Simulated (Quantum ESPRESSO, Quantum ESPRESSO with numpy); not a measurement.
# BaTe: deformation potentials from strained cells, part 2 of 2

What does a small strain do to the gap and valleys of BaTe? The cell was relaxed beforehand at this level; its volume lies 9.4 % under that of the starting entry.

Quantum ESPRESSO 7.5; DFT LDA, scalar-relativistic, plane waves, GBRV ultrasoft pseudopotentials.

So far. Step 10 (Ground state of the strained cell: along z, -1 %): The run ends at a pressure of 0.39 GPa. Step 12 (Ground state of the strained cell: shear along [111] …): The run ends at a pressure of 0.04 GPa.

### Step 14. Ground state of the strained cell: shear along [111], -1 %

The cell differs from the one that the last finished run ended in (α 88.8 → 91.1°, β 88.8 → 91.1°, γ 88.8 → 91.1°).

Contents of scf.in:

```
 &control
    calculation='scf',
    prefix='x',
    outdir='./tmp',
    pseudo_dir='./pseudo',
    tprnfor=.true.,
    tstress=.true.,
 /
 &system
    ibrav=0,
    nat=2,
    ntyp=2,
    ecutwfc=40.0,
    ecutrho=240.0,
    occupations='fixed',
    nbnd=10,
 /
 &electrons
    conv_thr=1.0d-10,
    mixing_beta=0.7,
    electron_maxstep=100,
 /
ATOMIC_SPECIES
 Ba    137.3270  Ba.upf
 Te    127.6000  Te.upf
CELL_PARAMETERS angstrom
     4.123972874   -0.041239729   -0.041239729
    -0.041239729    4.123972874   -0.041239729
    -0.041239729   -0.041239729    4.123972874
ATOMIC_POSITIONS crystal
 Ba     0.000000000   0.000000000   0.000000000
 Te     0.500000000   0.500000000   0.500000000
K_POINTS automatic
 6 6 6 0 0 0
```

Command:

```bash
$ OMP_NUM_THREADS=1 mpirun -n 4 pw.x -nk 4 -in scf.in > scf.out
```

Run time: 6 s. Hardware: 4 MPI ranks of Intel Xeon Platinum 8488C (Sapphire Rapids), shared host; peak memory 0.22 GiB.

The run ends at a pressure of 0.05 GPa.

### Step 15. Strained cell: shear along [111], -1 %

Contents of bands.in:

```
 &control
  verbosity = 'high'
    calculation='bands',
    prefix='x',
    outdir='./tmp',
    pseudo_dir='./pseudo',
 /
 &system
  nbnd = 15
    ibrav=0,
    nat=2,
    ntyp=2,
    ecutwfc=40.0,
    ecutrho=240.0,
    occupations='fixed',
 /
 &electrons
  diago_full_acc = .true.
  diago_thr_init = 1.0d-9
    conv_thr=1.0d-10,
    mixing_beta=0.7,
    electron_maxstep=100,
 /
ATOMIC_SPECIES
 Ba    137.3270  Ba.upf
 Te    127.6000  Te.upf
CELL_PARAMETERS angstrom
     4.123972874   -0.041239729   -0.041239729
    -0.041239729    4.123972874   -0.041239729
    -0.041239729   -0.041239729    4.123972874
ATOMIC_POSITIONS crystal
 Ba     0.000000000   0.000000000   0.000000000
 Te     0.500000000   0.500000000   0.500000000
K_POINTS crystal
 7
   0.000000000  0.000000000  0.000000000 1
   0.000000000  0.500000000  0.500000000 1
   0.500000000  0.000000000  0.500000000 1
   0.500000000  0.500000000  0.000000000 1
   0.000000000  0.500000000  0.500000000 1
   0.500000000  0.000000000  0.500000000 1
   0.500000000  0.500000000  0.000000000 1
```

Command:

```bash
$ OMP_NUM_THREADS=1 mpirun -n 4 pw.x -nk 4 -in bands.in > bands.out
```

The job ended after 2.3 s (4 MPI ranks; peak memory 0.22 GiB).

From the highest filled level of the list; bands 1 to 8 are filled. Levels at the listed points:

| k1 | k2 | k3 | band 6 (eV) | band 7 (eV) | band 8 (eV) | band 9 (eV) | band 10 (eV) | band 11 (eV) |
| --- | --- | --- | --- | --- | --- | --- | --- | --- |
| 0 | 0 | 0 | -0.3366 | -0.3366 | -0.3317 | 0.4959 | 0.4959 | 2.75 |
| 0 | 0.5 | 0.5 | -2.162 | -2.072 | 0 | 0.8071 | 2.582 | 2.915 |
| 0.5 | 0 | 0.5 | -2.162 | -2.072 | 0 | 0.8071 | 2.582 | 2.915 |
| 0.5 | 0.5 | 0 | -2.162 | -2.072 | 0 | 0.8071 | 2.582 | 2.915 |
| 0 | 0.5 | 0.5 | -2.162 | -2.072 | 0 | 0.8071 | 2.582 | 2.915 |
| 0.5 | 0 | 0.5 | -2.162 | -2.072 | 0 | 0.8071 | 2.582 | 2.915 |
| 0.5 | 0.5 | 0 | -2.162 | -2.072 | 0 | 0.8071 | 2.582 | 2.915 |

### Step 16. Deformation potentials

Levels of different cells share no zero. Differences between bands need none; single edges are taken against the potential at the nuclei and a deep semicore band.

This step: DFT LDA, scalar-relativistic, plane waves, GBRV ultrasoft pseudopotentials (Quantum ESPRESSO with numpy post-processing).

This step gave:

```
bulk modulus                            : 40.3 GPa
conduction volume potential             : 4.325 eV, from the deepest semicore band
valence volume potential                : 1.653 eV, from the deepest semicore band
C11                                     : 92.4 GPa
C12                                     : 14 GPa
C44                                     : 12 GPa
effective acoustic potentials           : 4.33 eV, electrons, as the scattering model takes them: the volume part, with a shear part where a uniaxial potential or b and d were obtained; below cubic symmetry the r.m.s. over the strain directions that were run, each counted once
volume deformation potential of the gap : 2.673 eV, dE_gap/dlnV
pressure coefficient of the gap         : -66.3 meV/GPa
```

Central differences at +-0.01; hydro per unit volume strain; trig: xy = yz = xz; mean over a degenerate set; potential at the nuclei: smooth potential under a Gaussian of 0.2 Å, mean over atoms; neither reference gives absolute potentials. Deformation, by row:

| strain | band | point | kx (Å⁻¹) | ky (Å⁻¹) | kz (Å⁻¹) | dE/d(strain), from the electrostatic potential at the nuclei (eV) | the same from the deepest semicore band (eV) | lowest branch less the mean (eV) | highest branch less the mean (eV) |
| --- | --- | --- | --- | --- | --- | --- | --- | --- | --- |
| hydro | conduction | Γ | 0 | 0 | 0 | 3.771 | 4.325 | 0 | 0 |
| hydro | conduction | M | 0 | -0.762 | -0.762 | 2.048 | 2.602 | - | - |
| hydro | valence | M | 0 | -0.762 | -0.762 | 1.099 | 1.653 | - | - |
| zz | conduction | Γ | 0 | 0 | 0 | 3.767 | 4.323 | -0.652 | 0.652 |
| zz | conduction | M | 0 | -0.762 | -0.762 | 0.764 | 1.32 | - | - |
| zz | conduction | M | -0.762 | -0.762 | 0 | 4.612 | 5.168 | - | - |
| zz | valence | M | 0 | -0.762 | -0.762 | 3.898 | 4.454 | - | - |
| zz | valence | M | -0.762 | -0.762 | 0 | -4.508 | -3.952 | - | - |
| trig | conduction | Γ | 0 | 0 | 0 | 0.008 | 0.011 | 0 | 0 |
| trig | conduction | M | 0 | -0.762 | -0.762 | -0.025 | -0.021 | - | - |
| trig | valence | M | 0 | -0.762 | -0.762 | -0.004 | -0.001 | - | - |

One per cent more volume, by uniform scaling, moves the gap of 0.49 eV by +27 meV.

### Step 17. What came out

```json
{"bulk modulus": "40.3 GPa", "conduction volume potential": "4.325 eV, from the deepest semicore band", "valence volume potential": "1.653 eV, from the deepest semicore band", "C11": "92.4 GPa", "C12": "14 GPa", "C44": "12 GPa", "effective acoustic potentials": "4.33 eV, electrons, as the scattering model takes them: the volume part, with a shear part where a uniaxial potential or b and d were obtained; below cubic symmetry the r.m.s. over the strain directions that were run, each counted once", "volume deformation potential of the gap": "2.673 eV, dE_gap/dlnV", "pressure coefficient of the gap": "-66.3 meV/GPa"}
```

What this shows: The gap changes by 2.67 eV per unit of uniform volume strain, and by -66 meV per GPa of hydrostatic pressure. Uniform shrinking of the cell narrows the gap. Differences between bands need no reference. Shifts of a single edge depend on the reference, and neither one used here is absolute. Spin–orbit coupling is left out, which can shift and split bands of the heavier elements.

[Launcher and loader lines and one remark on files are left out of these logs.]

[Logs are printed without paths, hosts, clocks, repeated set-up lines and the standing remarks that a program may print on its own settings, such as how far it seeks lower states.]

[Hosts, paths, dates, database ids (printed as entryN), source tags and the programs' standing remarks are cut or masked in the printed files.]
